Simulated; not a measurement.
## NdAl3Pd2: which magnetic order is lowest

A self-consistent run ends on one state, which hangs on the start. Several orders of NdAl3Pd2 are therefore started and their energies compared.

Calculated with an electronic-structure code; PBE with U = 6 eV on Nd f; plane-wave spin-polarised DFT, collinear, default PAW files, self-consistent single point.

In doubt: a part-filled 4f shell, where there is one, can sit in one of many states, so energies may not be the lowest and differences between runs may mislead.

**1. The structure**

The structure is hexagonal, space group P6/mmm (No. 191). Conventional cell: a = 5.460 Å, b = 5.460 Å, c = 4.203 Å, α = 90.00°, β = 90.00°, γ = 120.00°. Nd has 6 Pd at 3.15 Å and 12 Al at 3.45 Å nearest. Nearest to Al lie 4 Pd at 2.63 Å and 4 Al at 2.73 Å and 4 Nd at 3.45 Å. Nearest to Pd lie 6 Al at 2.63 Å and 3 Pd at 3.15 Å and 3 Nd at 3.15 Å. Farther neighbours are not listed.

**2. Run 1 (ferro +)**

The first start has every moment pointing the same way.

input.yaml reads:

```yaml
crystal:
  lattice:
    - [5.4598964603, 0.0, 0.0]
    - [-2.7299482301, 4.7284090366, 0.0]
    - [0.0, 0.0, 4.20297352]
  atoms:
    - { symbol: Nd, position: [0.0, 0.0, 0.0], spin: 3.0 }
    - { symbol: Al, position: [0.0, 0.5, 0.5] }
    - { symbol: Al, position: [0.5, 0.5, 0.5] }
    - { symbol: Al, position: [0.5, 0.0, 0.5] }
    - { symbol: Pd, position: [0.33333333, 0.66666667, 0.0] }
    - { symbol: Pd, position: [0.66666667, 0.33333333, 0.0] }
magnetization:
  spin_polarized: true
kpoints:
  mp_grid: { grid: [10, 10, 10] }
hamiltonian:
  xc: pbe
  hubbard: { sites: [{ species: Nd, l: f, u_eff: 6.0 }] }
scf:
  occupations: { method: fermi_dirac, width: 0.1 }
checkpoint:
  write: ground.run
  compress: false
  write_wavefunctions: false
  write_every: 100000
```

Started as:

```sh
$ dft run input.yaml --threads 4 --pin off --max-ram 8192MiB --backend cpu --events-out ev --progress --plain --runs-dir out
```

Numbers of over 12 decimals in the logs are rounded to 6 here.

Log:

```text
Nd: projections on atomic orbitals take those of the free atom [Kr 4d10] 4f4 5s2 5p6 5d0 6s2, of charge +0.00 (hamiltonian.pseudopotentials.projection_atoms); the dataset's partial waves leave at most 1.1e-3 of an orbital's norm unspanned inside its sphere
Al: projections on atomic orbitals take those of the free atom [Ne] 3s2 3p1, of charge +0.00 (hamiltonian.pseudopotentials.projection_atoms); the dataset's partial waves leave at most 3.3e-8 of an orbital's norm unspanned inside its sphere
Pd: projections on atomic orbitals take those of the free atom [Ar 3d10] 4s2 4p6 4d10, of charge +0.00 (hamiltonian.pseudopotentials.projection_atoms); the dataset's partial waves leave at most 1.0e-5 of an orbital's norm unspanned inside its sphere
Engine: dft, aarch64-unknown-linux-gnu
Pseudopotentials: kind: paw
Pseudopotential: Nd, paw, valence charge 14, recommended cutoff 420 eV (normal), Nd.paw
Pseudopotential: Al, paw, valence charge 3, recommended cutoff 420 eV (normal), Al.paw
Pseudopotential: Pd, paw, valence charge 18, recommended cutoff 420 eV (normal), Pd.paw
Functional definition: PBE
  parameter kappa = 0.804
  parameter beta = 0.066725
  exchange = pbe_x(kappa = kappa, mu = beta*pi^2/3)
  correlation = pbe_c(beta = beta)
Crystal: 6 atoms, lattice volume = 108.507 Å³
Basis set: ecut = 420 eV, 2109 PW (Γ)
Bands: 45, of which v1, the nominal top of the filled ones, is band 30 counted from 1 (29 counted from 0)
Symmetry: 24 space group operations
Space group: P6/mmm (ITA 191), of the structure as read, at distance tolerance 4.8e-5 Å
Magnetic group: BNS 191.233 (UNI 1463), of the structure as read, at distance tolerance 4.8e-5 Å
k-points: 84 of 1000
Non-local potential: Nd, projectors of the file, l = 0: 3, l = 1: 2, l = 2: 2, l = 3: 3
Non-local potential: Al, projectors of the file, l = 0: 2, l = 1: 2, l = 2: 1
Non-local potential: Pd, projectors of the file, l = 0: 2, l = 1: 2, l = 2: 2, l = 3: 1
PAW form: soft (Blöchl's): semilocal exchange-correlation on the pseudo side does not see the compensation charge
PAW one-centre angular grid: Nd, 590 points (default); XC on 64 Gauss nodes
PAW one-centre angular grid: Al, 110 points (default); XC on 64 Gauss nodes
PAW one-centre angular grid: Pd, 590 points (default); XC on 64 Gauss nodes
Initial density: superposition of atomic densities (chi_scale 0.1, normalization cell, long waves kept (reshape's long-wave potential 0.00 eV rms))
Initial wavefunctions: pseudopotential atomic-orbital guess
Functional: x = pbe(κ = 0.804, μ = 0.219515), c = pbe(β = 0.066725)
SCF iter   1: F=—  HF=-22924.563248 eV  |F-HF|=—  |Δ(HF+E_count)|=         —  Δρ=2.02e-1 (↑2.02e-1 ↓2.01e-1)  dr2=3.61e2  dr2_m=7.42e-1  M=3.283 μB ∫|m|=3.431 μB  β_m=0.30  ethr=3.10e-3  ⟨swp⟩=6.2  Hψ=30863  notcnv=0  defer=85
preconditioner: auto → Kerker (q_TF=auto, 2.465 Å⁻¹)  [metal: Δε(μ)=0.010 eV  Ē_g=6.494 eV  σ=0.100 eV  W_gap=0.02  n_scr=26 (ndim 8)  ℏωp=21.1 eV  f_vac=0.000  D(μ)=5.33/eV (n_scr^D=44)]
spin=Collinear: Kerker preconditioning applied to the charge; magnetization (m = ρ↑ − ρ↓) channel mixes plain (no charge-response kernel on spin).
SCF iter   2: F=—  HF=-22893.505025 eV  |F-HF|=—  |Δ(HF+E_count)|=    3.11e1  Δρ=3.68e-2 (↑3.58e-2 ↓3.68e-2)  dr2=2.28e0  dr2_m=3.35e-1  M=3.073 μB ∫|m|=3.111 μB  β_m=0.29  ethr=3.10e-3  ⟨swp⟩=3.1  Hψ=21200  notcnv=0
SCF iter   3: F=—  HF=-22893.336569 eV  |F-HF|=—  |Δ(HF+E_count)|=   1.68e-1  Δρ=2.29e-2 (↑2.21e-2 ↓2.29e-2)  dr2=6.88e-1  dr2_m=1.87e-1  M=3.077 μB ∫|m|=3.130 μB  β_m=0.61  ethr=3.10e-3  ⟨swp⟩=2.8  Hψ=14644  notcnv=0
SCF iter   4: F=—  HF=-22893.425083 eV  |F-HF|=—  |Δ(HF+E_count)|=   8.85e-2  Δρ=5.54e-3 (↑5.54e-3 ↓5.27e-3)  dr2=3.05e-1  dr2_m=2.47e-3  M=3.096 μB ∫|m|=3.180 μB  β_m=0.71  ethr=1.17e-3  ⟨swp⟩=2.4  Hψ=15598  notcnv=0
SCF iter   5: F=—  HF=-22893.384683 eV  |F-HF|=—  |Δ(HF+E_count)|=   4.04e-2  Δρ=2.47e-3 (↑2.47e-3 ↓2.26e-3)  dr2=6.56e-2  dr2_m=1.48e-4  M=3.105 μB ∫|m|=3.189 μB  β_m=0.80  ethr=5.17e-4  ⟨swp⟩=1.9  Hψ=9036  notcnv=0
SCF iter   6: F=—  HF=-22893.379468 eV  |F-HF|=—  |Δ(HF+E_count)|=   5.21e-3  Δρ=1.11e-3 (↑1.11e-3 ↓9.80e-4)  dr2=1.51e-2  dr2_m=2.29e-5  M=3.115 μB ∫|m|=3.196 μB  β_m=0.77  ethr=1.11e-4  ⟨swp⟩=1.5  Hψ=8461  notcnv=0
SCF iter   7: F=—  HF=-22893.378183 eV  |F-HF|=—  |Δ(HF+E_count)|=   1.29e-3  Δρ=5.49e-4 (↑5.49e-4 ↓4.96e-4)  dr2=3.51e-3  dr2_m=3.61e-6  M=3.120 μB ∫|m|=3.199 μB  β_m=0.88  ethr=2.56e-5  ⟨swp⟩=1.6  Hψ=8484  notcnv=0
SCF iter   8: F=—  HF=-22893.378297 eV  |F-HF|=—  |Δ(HF+E_count)|=   1.14e-4  Δρ=2.65e-4 (↑2.65e-4 ↓1.96e-4)  dr2=6.72e-4  dr2_m=4.04e-6  M=3.125 μB ∫|m|=3.204 μB  β_m=0.94  ethr=5.95e-6  ⟨swp⟩=1.5  Hψ=7794  notcnv=0
SCF iter   9: F=—  HF=-22893.377964 eV  |F-HF|=—  |Δ(HF+E_count)|=   3.32e-4  Δρ=1.14e-4 (↑1.14e-4 ↓3.78e-5)  dr2=1.18e-5  dr2_m=3.65e-6  M=3.126 μB ∫|m|=3.204 μB  β_m=0.89  ethr=1.14e-6  ⟨swp⟩=2.0  Hψ=11362  notcnv=0
Symmetry: 12 space group operations
k-points: 116 of 1000
Initial density: handed on by an earlier stage of this run
SCF iter   1: F=—  HF=-22893.385254 eV  |F-HF|=—  |Δ(HF+E_count)|=         —  Δρ=1.80e-2 (↑1.80e-2 ↓7.07e-5)  dr2=4.04e-2  dr2_m=8.11e-2  M=3.116 μB ∫|m|=3.201 μB  ethr=1.69e-6  ⟨swp⟩=8.7  Hψ=58106  notcnv=0  defer=213
iteration 1: the SCF starts in the orbital order of the open f shells that the search before it chose, by its bands or by converging an SCF in each of two, with that order's moments; no other order was found more than 0.2 meV higher (one found slightly lower counts as degenerate)
preconditioner: auto → Kerker (q_TF=auto, 2.465 Å⁻¹)  [metal: Δε(μ)=0.019 eV  Ē_g=9.378 eV  σ=0.100 eV  W_gap=0.05  n_scr=26 (ndim 8)  ℏωp=22.8 eV  f_vac=0.000  D(μ)=2.78/eV (n_scr^D=20)]
spin=Collinear: Kerker preconditioning applied to the charge; magnetization (m = ρ↑ − ρ↓) channel mixes plain (no charge-response kernel on spin).
SCF iter   2: F=—  HF=-22893.392385 eV  |F-HF|=—  |Δ(HF+E_count)|=   7.13e-3  Δρ=9.71e-4 (↑9.71e-4 ↓3.43e-4)  dr2=1.72e-3  dr2_m=2.27e-4  M=3.116 μB ∫|m|=3.201 μB  β_m=0.30  ethr=1.69e-6  ⟨swp⟩=3.2  Hψ=24435  notcnv=0
SCF iter   3: F=—  HF=-22893.391723 eV  |F-HF|=—  |Δ(HF+E_count)|=   6.62e-4  Δρ=5.36e-4 (↑5.36e-4 ↓2.34e-4)  dr2=5.22e-4  dr2_m=8.24e-5  M=3.115 μB ∫|m|=3.199 μB  β_m=0.45  ethr=1.69e-6  ⟨swp⟩=2.0  Hψ=17413  notcnv=0
SCF iter   4: F=—  HF=-22893.391562 eV  |F-HF|=—  |Δ(HF+E_count)|=   1.62e-4  Δρ=1.00e-4 (↑1.00e-4 ↓8.52e-5)  dr2=1.25e-5  dr2_m=6.75e-6  M=3.113 μB ∫|m|=3.196 μB  β_m=0.61  ethr=8.84e-7  ⟨swp⟩=2.0  Hψ=17396  notcnv=0
SCF iter   5: F=—  HF=-22893.391577 eV  |F-HF|=—  |Δ(HF+E_count)|=   1.52e-5  Δρ=3.79e-5 (↑3.79e-5 ↓3.40e-5)  dr2=3.55e-6  dr2_m=5.39e-7  M=3.112 μB ∫|m|=3.195 μB  β_m=0.64  ethr=2.12e-8  ⟨swp⟩=2.0  Hψ=15498  notcnv=0
SCF iter   6: F=—  HF=-22893.391579 eV  |F-HF|=—  |Δ(HF+E_count)|=   1.93e-6  Δρ=1.03e-5 (↑1.03e-5 ↓7.42e-6)  dr2=1.33e-7  dr2_m=2.63e-8  M=3.112 μB ∫|m|=3.195 μB  β_m=0.82  ethr=6.01e-9  ⟨swp⟩=2.0  Hψ=15485  notcnv=0
SCF iter   7: F=-22893.391579 eV  HF=-22893.391579 eV  |F-HF|=4.40e-10  |Δ(HF+E_count)|=   7.11e-8  Δρ=2.54e-6 (↑2.54e-6 ↓1.79e-6)  dr2=1.32e-8  dr2_m=1.58e-9  M=3.112 μB ∫|m|=3.195 μB  ethr=1.69e-10  ⟨swp⟩=4.3  Hψ=28418  notcnv=0
SCF 1 converged in 7 iterations: F = -22893.391579 eV  dr2 = 1.32e-8
  greatest PAW one-centre occupation: 0.999 electrons in one spin orbital (limit 2), on the Pd atom at site 5 (counted from 0), in its partial waves of l = 0
SCF converged after 16 iterations (9 of them in the search for the orbital order of the open f shells)
Magnetization: 3.1117 μB (31.0558 up, 27.9442 down)
Absolute magnetization: 3.1947 μB (∫|ρ↑−ρ↓|, with the PAW one-centre terms)
Spin contamination: 0.0982 ħ² per cell (⟨S²⟩ above its minimum at these occupations)
Per-site moments (μB) at R_I (Å): [(3.025111, 1.300312), (-0.00428679, 1.083584), (-0.00428679, 1.083584), (-0.00428679, 1.083584), (-0.010250, 1.083584), (-0.010250, 1.083584)]
Free energy (F): -22893.391579 eV
Harris-Foulkes:  -22893.391579 eV  (|F-HF|=4.40e-10)
Internal energy: -22893.299853 eV  (E = F + TS)
E sigma→0 (E₀):  -22893.345716 eV
Entropy (-TS):   -0.091726 eV (-15.288 meV/atom)
Fermi energy:    12.862435 eV
--- Per-component energies (eV) ---
  E_band       = -504.105583
  E_kinetic    = 1466.329778
  E_local      = -6554.731225  (includes V_loc(G=0)·N_el)
  E_nonlocal   = 497.868804
  E_hartree    = 2773.198142
  E_xc         = -688.144057
  E_vxc        = -761.700402  (∫ρ·V_xc dr)
  E_hubbard    = 0.248250  (on-site DFT+U / exact-exchange correction)
  E_vhub       = -8.646765  (the Hubbard potential's part of the band-sum identity)
  E_paw        = -14699.097510  (= ΣΔE_a)
  E_vpaw       = -689.615772  (= ΣTr[D̂ρ^β])
  E_aug_tail   = 0.000393  (compensation charges beyond the density's cutoff)
  E_ewald      = -5688.972428
  E_smearing   = -0.091726  (= −TS)
  E_closure    = 0.000000  (closes the sum)
  Σ components = -22893.391579   (vs F -22893.391579, Δ=0.00e0)
--- Band table (eV; the first three rows and the last of 232) ---
  k-point 0 ↑: bands = [... 26 lower, 10.5661, 10.5661, 12.0677, 12.1442, 12.4977, 12.6475, 12.6475, 14.4619, ... 11 higher]
  k-point 1 ↑: bands = [... 26 lower, 10.6832, 10.6832, 11.3730, 12.3826, 12.5945, 12.5945, 12.6273, 14.4625, ... 11 higher]
  k-point 2 ↑: bands = [... 26 lower, 10.4442, 11.0088, 11.0088, 12.0308, 12.4682, 12.4682, 13.2239, 14.4638, ... 11 higher]
  k-point 115 ↓: bands = [... 26 lower, 11.6653, 12.0554, 13.2269, 13.8088, 15.4053, 15.5301, 15.7186, 15.7308, ... 11 higher]
Occupation matrices written to <dir>
```

Run time: 57 s. Hardware: 4 threads of Arm Neoverse V1, shared host; peak memory 1.1 GiB; 3.6 min of CPU time.

Site moment by atom:

```csv
atom,site moment (μB)
Nd1,3.03
Al2,0.00
Al3,0.00
Al4,0.00
Pd5,-0.01
Pd6,-0.01
```

The run ends ferromagnetic, with moments up to 3.03 μB.

**3. Start 2: antiferro q=(0,0,1/2) +−**

Wavevectors q are in fractions of the reciprocal vectors of the first cell as typed.

Now an order with opposed moments, at the same cutoff and smearing.

To compare like with like, the orbital state of the lowest run so far is carried over.

This order needs a doubled cell of 12 atoms.

input.yaml reads:

```yaml
crystal:
  lattice:
    - [5.4598964603, 0.0, 0.0]
    - [-2.7299482301, 4.7284090366, 0.0]
    - [0.0, 0.0, 8.40594704]
  atoms:
    - { symbol: Nd, position: [0.0, 0.0, 0.0], spin: 3.0 }
    - { symbol: Nd, position: [0.0, 0.0, 0.5], spin: -3.0 }
    - { symbol: Al, position: [0.0, 0.5, 0.25] }
    - { symbol: Al, position: [0.0, 0.5, 0.75] }
    - { symbol: Al, position: [0.5, 0.5, 0.25] }
    - { symbol: Al, position: [0.5, 0.5, 0.75] }
    - { symbol: Al, position: [0.5, 0.0, 0.25] }
    - { symbol: Al, position: [0.5, 0.0, 0.75] }
    - { symbol: Pd, position: [0.33333333, 0.66666667, 0.0] }
    - { symbol: Pd, position: [0.33333333, 0.66666667, 0.5] }
    - { symbol: Pd, position: [0.66666667, 0.33333333, 0.0] }
    - { symbol: Pd, position: [0.66666667, 0.33333333, 0.5] }
magnetization:
  spin_polarized: true
kpoints:
  mp_grid: { grid: [10, 10, 5] }
hamiltonian:
  xc: pbe
  hubbard:
    occupation_matrices:
      a0_more:
        matrix:
          - [0.1172, 0.0, 0.0, 0.0, 0.0, 0.0, 0.3118]
          - [0.0, 0.6679, 0.0, 0.0, 0.4641, 0.0, 0.0]
          - [0.0, 0.0, 0.6679, 0.4641, 0.0, 0.0, 0.0]
          - [0.0, 0.0, 0.4641, 0.3335, 0.0, 0.0, 0.0]
          - [0.0, 0.4641, 0.0, 0.0, 0.3335, 0.0, 0.0]
          - [0.0, 0.0, 0.0, 0.0, 0.0, 0.0082, 0.0]
          - [0.3118, 0.0, 0.0, 0.0, 0.0, 0.0, 0.8835]
      a0_less:
        matrix:
          - [0.0042, 0.0, 0.0, 0.0, 0.0, 0.0, -0.0003]
          - [0.0, 0.0045, 0.0, 0.0, -0.0003, 0.0, 0.0]
          - [0.0, 0.0, 0.0045, -0.0003, 0.0, 0.0, 0.0]
          - [0.0, 0.0, -0.0003, 0.0049, 0.0, 0.0, 0.0]
          - [0.0, -0.0003, 0.0, 0.0, 0.0049, 0.0, 0.0]
          - [0.0, 0.0, 0.0, 0.0, 0.0, 0.0065, 0.0]
          - [-0.0003, 0.0, 0.0, 0.0, 0.0, 0.0, 0.0066]
    sites:
      - { site: 0, l: f, u_eff: 6.0, starting_ns: [{ spin: up, occupation_matrix: a0_more }, { spin: down, occupation_matrix: a0_less }] }
      - { site: 1, l: f, u_eff: 6.0, starting_ns: [{ spin: up, occupation_matrix: a0_less }, { spin: down, occupation_matrix: a0_more }] }
scf:
  occupations: { method: fermi_dirac, width: 0.1 }
  lower_state_search: "off"
checkpoint:
  write: ground.run
  compress: false
  write_wavefunctions: false
  write_every: 100000
```

Log:

```text
Warning: crystal.symmetry: narrowed to the stabiliser of the occupation matrices — unitary ops 24 → 12, anti-unitary 24 → 12; lowered by the specified shells (site 0, l: f), (site 1, l: f); largest admitted image defect 2.8e-11, smallest excluded 9.3e-1 — at a splitting's scale: the group the occupation matrices' own texture admits
[...]
Crystal: 12 atoms, lattice volume = 217.013 Å³
Basis set: ecut = 420 eV, 4187 PW (Γ)
Bands: 75, of which v1, the nominal top of the filled ones, is band 59 counted from 1 (58 counted from 0)
Symmetry: 12 space group operations
k-points: 58 of 500
[...]
Starting moments: Σ|m| = 6 μB on 2 of 12 sites
[...]
SCF iter   1: F=—  HF=-45868.015496 eV  |F-HF|=—  |Δ(HF+E_count)|=         —  Δρ=4.10e-1 (↑4.10e-1 ↓4.10e-1)  dr2=2.58e3  dr2_m=9.07e-1  M=0.000 μB ∫|m|=5.608 μB  β_m=0.30  ethr=3.10e-3  ⟨swp⟩=7.1  Hψ=17968  notcnv=0
[...]
SCF iter  22: F=—  HF=-45779.251581 eV  |F-HF|=—  |Δ(HF+E_count)|=    1.94e0  Δρ=8.18e-2 (↑8.18e-2 ↓8.18e-2)  dr2=7.11e1  dr2_m=5.76e-1  M=0.000 μB ∫|m|=2.792 μB  β_m=0.30  ethr=3.10e-3  ⟨swp⟩=4.4  Hψ=6500  notcnv=0  defer=119
[...]
spin-set hold released at iteration 22 (site moments' squared step at or under half its running peak, from the soft ceiling on): the magnetisation degrees of freedom join the quasi-Newton model from the next iteration; the mixer history was flushed
SCF iter  23: F=—  HF=-45796.810683 eV  |F-HF|=—  |Δ(HF+E_count)|=    1.76e1  Δρ=2.84e-1 (↑2.84e-1 ↓2.84e-1)  dr2=3.34e2  dr2_m=9.74e1  M=0.000 μB ∫|m|=14.057 μB  β_m=0.13  ethr=3.10e-3  ⟨swp⟩=14.7  Hψ=31480  notcnv=1  defer=164  recentre
[...]
SCF iter  56: F=-45786.785953 eV  HF=-45786.785953 eV  |F-HF|=1.56e-9  |Δ(HF+E_count)|=   5.88e-7  Δρ=2.17e-7 (↑2.17e-7 ↓2.17e-7)  dr2=1.49e-10  dr2_m=3.37e-11  M=0.000 μB ∫|m|=6.414 μB  ethr=8.87e-12  ⟨swp⟩=4.7  Hψ=11244  notcnv=0
SCF 1 converged in 56 iterations: F = -45786.785953 eV  dr2 = 1.49e-10
[...]
SCF converged after 56 iterations
Magnetization: 0.0000 μB (59.0000 up, 59.0000 down)
Absolute magnetization: 6.4165 μB (∫|ρ↑−ρ↓|, with the PAW one-centre terms)
[...]
Per-site moments (μB) at R_I (Å): [(3.030822, 1.300312), (-3.030822, 1.300312), (6.27700007351993e-18, 1.083584), (-5.511433407445905e-18, 1.083584), (-4.880869815834633e-19, 1.083584), (1.2536536476574444e-18, 1.083584), (2.458592211695041e-19, 1.083584), (5.197074449044135e-19, 1.083584), (-0.0028071, 1.083584), (0.0028071, 1.083584), (-0.0028071, 1.083584), (0.0028071, 1.083584)]
Free energy (F): -45786.785953 eV
[...]
Internal energy: -45786.602432 eV  (E = F + TS)
E sigma→0 (E₀):  -45786.694193 eV
Entropy (-TS):   -0.183521 eV (-15.293 meV/atom)
Fermi energy:    12.859978 eV
[...]
--- Specified on-site occupations, and those of the state reported ---
  electrons in the specified blocks: 6.0956 specified, 6.0954 found
  site 1 (l=f) ↓: largest change of an orbital's occupation 0.0003; electrons 3.0117 specified, 3.0113 found; spectral distance 0.0002
  site 0 (l=f) ↑: largest change of an orbital's occupation 0.0003; electrons 3.0117 specified, 3.0113 found; spectral distance 0.0002
[...]
Occupation matrices written to <dir>
```

The job ended after 2.6 min (4 threads; peak memory 1.8 GiB; 10 min of CPU time).

Site moment by atom:

```csv
atom,site moment (μB)
Nd1,3.03
Nd2,-3.03
Al3,0.00
Al4,0.00
Al5,0.00
Al6,0.00
Al7,0.00
Al8,0.00
Pd9,0.00
Pd10,0.00
Pd11,0.00
Pd12,0.00
```

The run ends antiferromagnetic, with moments up to 3.03 μB, 0.233 meV an atom below the first run in free energy.

(Continued in part 2 of 2.)

[Logs and program files are shortened in this print: banners, set-up blocks, solver, clock and traceback lines can be left out without a mark of their own.]

[Logs are printed without paths, hosts, clocks, repeated set-up lines and the standing remarks that a program may print on its own settings, such as how far it seeks lower states.]

[Hosts, paths, dates, database ids (printed as entryN), source tags and the programs' standing remarks are cut or masked in the printed files.]

[Where a cell is said to come from a database of computed structures, the database is the Materials Project.]
